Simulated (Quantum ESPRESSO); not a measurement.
# CdSe (F-43m): potentials for phonons, part 3 of 3

Wanted: the same phonon run on CdSe (F-43m) at several levels.

Quantum ESPRESSO 7.5; DFT LDA, scalar-relativistic, plane waves, GBRV ultrasoft pseudopotentials.

So far. Step 8 (Zone-centre analysis): The rule moves no optical mode by more than 0.2 cm⁻¹. Step 9 (Modes along a direction of q (1 0 0)): The field moves one mode, from 176 to 195 cm⁻¹; the others stay.

## (12) Zone-centre response, LDA, JTH PAW

Level of this step: DFT LDA, scalar-relativistic, plane waves, JTH PAW pseudopotentials (Quantum ESPRESSO).

It starts from a fresh copy of the ground state of step 11.

Input file ph.in:

```
phonons
 &inputph
    prefix='x',
    outdir='./tmp',
    fildyn='g.dyn',
    tr2_ph=1.0d-18,
    epsil=.true.,
 /
0.000000000000 0.000000000000 0.000000000000
```

The run is started by

```console
$ OMP_NUM_THREADS=1 mpirun -n 8 ph.x -nk 8 -in ph.in > ph.out
```

Output:

```text
[banners, grids, parts of the stress and lines that vanish by symmetry left out]
[banner, memory and clock lines left out]
Program PHONON v.7.5

[...]
Exchange-correlation= PW
                           (   1   4   0   0   0   0   0)
[...]
kinetic-energy cut-off    =      40.0000  Ry
     charge density cut-off    =     200.0000  Ry
     convergence threshold     =      1.0E-18
[...]
Exchange-correlation= PW
                           (   1   4   0   0   0   0   0)
[...]
q = (   0.0000000   0.0000000   0.0000000 )
     25 Sym.Ops. (with q -> -q+G )
     G cutoff =  326.2741  (  17477 G-vectors)     FFT grid: ( 40, 40, 40)
     G cutoff =  261.0193  (  12387 G-vectors)  smooth grid: ( 36, 36, 36)
     number of k points=    72
[...]
Mode symmetry, T_d (-43m)  point group:
[...]
Dielectric constant
[...]
End of electric fields calculation
          Dielectric constant in cartesian axis
[...]
Ey  (       -0.00000        2.26314       -0.00000 )
      Ez  (        0.00000        0.00000        2.26314 )
           atom    2  Se    Mean Z*:       -2.27542
      Ex  (       -2.27542        0.00000        0.00000 )
      Ey  (        0.00000       -2.27542        0.00000 )
      Ez  (        0.00000       -0.00000       -2.27542 )
          Effective charges Sum: Mean:       -0.01228
[...]
Effective charges (d Force / dE) in cartesian axis with asr applied:
           atom    1  Cd    Mean Z*:        2.26928
[...]
atom    2  Se    Mean Z*:       -2.26928
[...]
q = (    0.000000000   0.000000000   0.000000000 )
[...]
freq (    1) =       0.019383 [THz] =       0.646554 [cm-1]
     freq (    2) =       0.019383 [THz] =       0.646554 [cm-1]
     freq (    3) =       0.019383 [THz] =       0.646554 [cm-1]
     freq (    4) =       5.278294 [THz] =     176.064937 [cm-1]
     freq (    5) =       5.278294 [THz] =     176.064937 [cm-1]
     freq (    6) =       5.278294 [THz] =     176.064937 [cm-1]
[...]
Mode symmetry, T_d (-43m)  point group:
     freq (   1-   3) =          0.6  [cm-1]   --> T_2  G_15 P_4   I+R
     freq (   4-   6) =        176.1  [cm-1]   --> T_2  G_15 P_4   I+R
```

Elapsed: 1.8 min, on 8 MPI ranks of Arm Neoverse V2, shared host; 14 min of CPU time.

This step gave:

* miss of the charge sum rule: 0.01228 e
* largest acoustic frequency at the zone centre before the sum rule: 0.65 cm⁻¹
* mean high-frequency dielectric constant: 12.04
* largest Born charge in size (third of the trace): 2.275 e

Born charge (rows field, columns displacement), before the sum rule (e), principal values of the symmetric part by kind of site:

| atom | atoms with these values | low | middle | high | mean |
| --- | --- | --- | --- | --- | --- |
| Cd1 | 1 | 2.26 | 2.26 | 2.26 | 2.26 |
| Se2 | 1 | -2.28 | -2.28 | -2.28 | -2.28 |

In full for Cd1:

```
2.26 0.00 0.00
0.00 2.26 0.00
0.00 0.00 2.26
```

The acoustic modes at Γ come out as far as 0.7 cm⁻¹ from zero, where they should vanish, a small numerical error; the Born charges miss their sum rule by 0.012 e, which is good.

## (13) Zone-centre analysis, LDA, JTH PAW

Input file dynmat.in:

```
 &input
    fildyn='g.dyn',
    asr='simple',
    fileig='dynmat.eig',
    lperm=.true.,
 /
```

The run is started by

```console
$ dynmat.x -in dynmat.in > dynmat.out
```

Output:

```text
[banners, grids, parts of the stress and lines that vanish by symmetry left out]
[banner, memory and clock lines left out]
Program DYNMAT v.7.5

     Reading Dynamical Matrix from file g.dyn
     ...Force constants read
     ...epsilon and Z* read
     A direction for q was not specified:TO-LO splitting will be absent

     Polarizability (A^3 units)
     multiply by 0.213646 for Clausius-Mossotti correction
        47.587247    0.000000    0.000000
         0.000000   47.587247    0.000000
[...]
IR activities are in (D/A)^2/amu units

# mode   [cm-1]    [THz]      IR
    1     -0.00   -0.0000    0.0000
    2      0.00    0.0000    0.0000
    3      0.00    0.0000    0.0000
    4    176.06    5.2783    2.5613
    5    176.06    5.2783    2.5613
    6    176.06    5.2783    2.5613

Electronic dielectric permittivity tensor (relative, adimensional)
[...]
... with zone-center polar mode contributions
[...]
0.000000   15.295933    0.000000
         0.000000    0.000000   15.295933
```

Wall time 0.46 s (1 thread).

This step gave:

* mean static dielectric constant: 15.30

Unit eigenvectors of the mass-weighted matrix after the sum rule; no LO-TO term. The modes at Γ (shares of kinetic energy by element, %):

| mode | frequency (cm⁻¹) | symmetry | Cd % | Se % |
| --- | --- | --- | --- | --- |
| 1 | 0.0 | acoustic | 59 | 41 |
| 2 | 0.0 | acoustic | 59 | 41 |
| 3 | 0.0 | acoustic | 59 | 41 |
| 4 | 176.1 | T2 | 41 | 59 |
| 5 | 176.1 | T2 | 41 | 59 |
| 6 | 176.1 | T2 | 41 | 59 |

With LDA and JTH PAW the highest optical mode lies at 176 cm⁻¹, -0.0 % from the first level, in a cell 0.3 % smaller.

## (14) All levels side by side

Simple sum rule. Levels:

| functional | potentials | ecutwfc (Ry) | k mesh | volume (Å³/atom) | pressure (GPa) | gap (eV) | optical mode 1 (cm⁻¹) | optical mode 2 (cm⁻¹) | optical mode 3 (cm⁻¹) | mean ε∞ | CPU time (s) |
| --- | --- | --- | --- | --- | --- | --- | --- | --- | --- | --- | --- |
| LDA | GBRV ultrasoft | 40 | 12x12x12 | 27.16 | -0.04 | 0.368 | 176.1 | 176.1 | 176.1 | 14.62 | 887.9 |
| LDA | JTH PAW | 40 | 12x12x12 | 27.08 | 0.06 | 0.397 | 176.1 | 176.1 | 176.1 | 12.04 | 935.6 |

## (15) What came out

```yaml
space_group_after_relaxation: F-43m
volume_per_atom: 27.2 Å³
gap_on_the_k_mesh: 0.368 eV
highest_optical_zone_centre_mode_no_lo_to_term: 176.1 cm⁻¹
highest_mode_moved_by_the_lo_to_term_probably_not_converged_in_the_k_mesh: 195.1 cm⁻¹
mean_high_frequency_dielectric_constant_probably_not_converged_in_the_k_mesh: 14.6
largest_born_charge_in_size_third_of_the_trace_probably_not_converged_in_the_k_mesh: 2.30 e
mean_static_dielectric_constant_probably_not_converged_in_the_k_mesh: 17.9
imaginary_optical_modes_at_the_zone_centre_first_level_no_q_mesh_in_this_session: none
highest_listed_optical_mode_lda_with_gbrv_ultrasoft: 176.1 cm⁻¹
highest_listed_optical_mode_lda_with_jth_paw: 176.1 cm⁻¹
```

**Reading.** Counted from their means, the levels span 0.3 % in volume and 0.0 % in the highest listed mode, with one functional throughout. ε∞ runs from 12.04 to 14.62 over the levels. Left out of this account: PBE+D3(BJ) with GBRV ultrasoft, since it is gradient-corrected and no frozen-mode check or second program bears its response out; PBE with PseudoDojo NC, since its response did not finish; Wu-Cohen GGA with GBRV ultrasoft, since it is gradient-corrected and no frozen-mode check or second program bears its response out; vdW-DF-cx with GBRV ultrasoft, since it is gradient-corrected and no frozen-mode check or second program bears its response out. What is said of the levels holds for those shown. At the LDA level the optical modes of CdSe (F-43m) at the zone centre (no LO-TO term) lie at 176 cm⁻¹. Along the directions run, the highest mode that the macroscopic field moves lies at 195 cm⁻¹. Lattice motion raises the mean dielectric constant from 14.62 to 17.94. ε∞, the Born charges and what follows from them are probably not converged in the k mesh. The Lyddane-Sachs-Teller relation holds: (ωLO/ωTO)² is 1.23 and ε₀/ε∞ is 1.23. These are harmonic frequencies at zero temperature: anharmonic shifts and linewidths and thermal expansion are left out. The LDA runs differ in the fit of the correlation energy, Perdew-Zunger in some and Perdew-Wang in others. The structure comes from a database and need not be the phase that is stable at ambient conditions.

[Host names and launcher messages were left out of these logs when they were recorded.]

[Logs are printed without paths, hosts, clocks, repeated set-up lines and the standing remarks that a program may print on its own settings, such as how far it seeks lower states.]

[Hosts, paths, dates, database ids (printed as entryN), source tags and the programs' standing remarks are cut or masked in the printed files.]
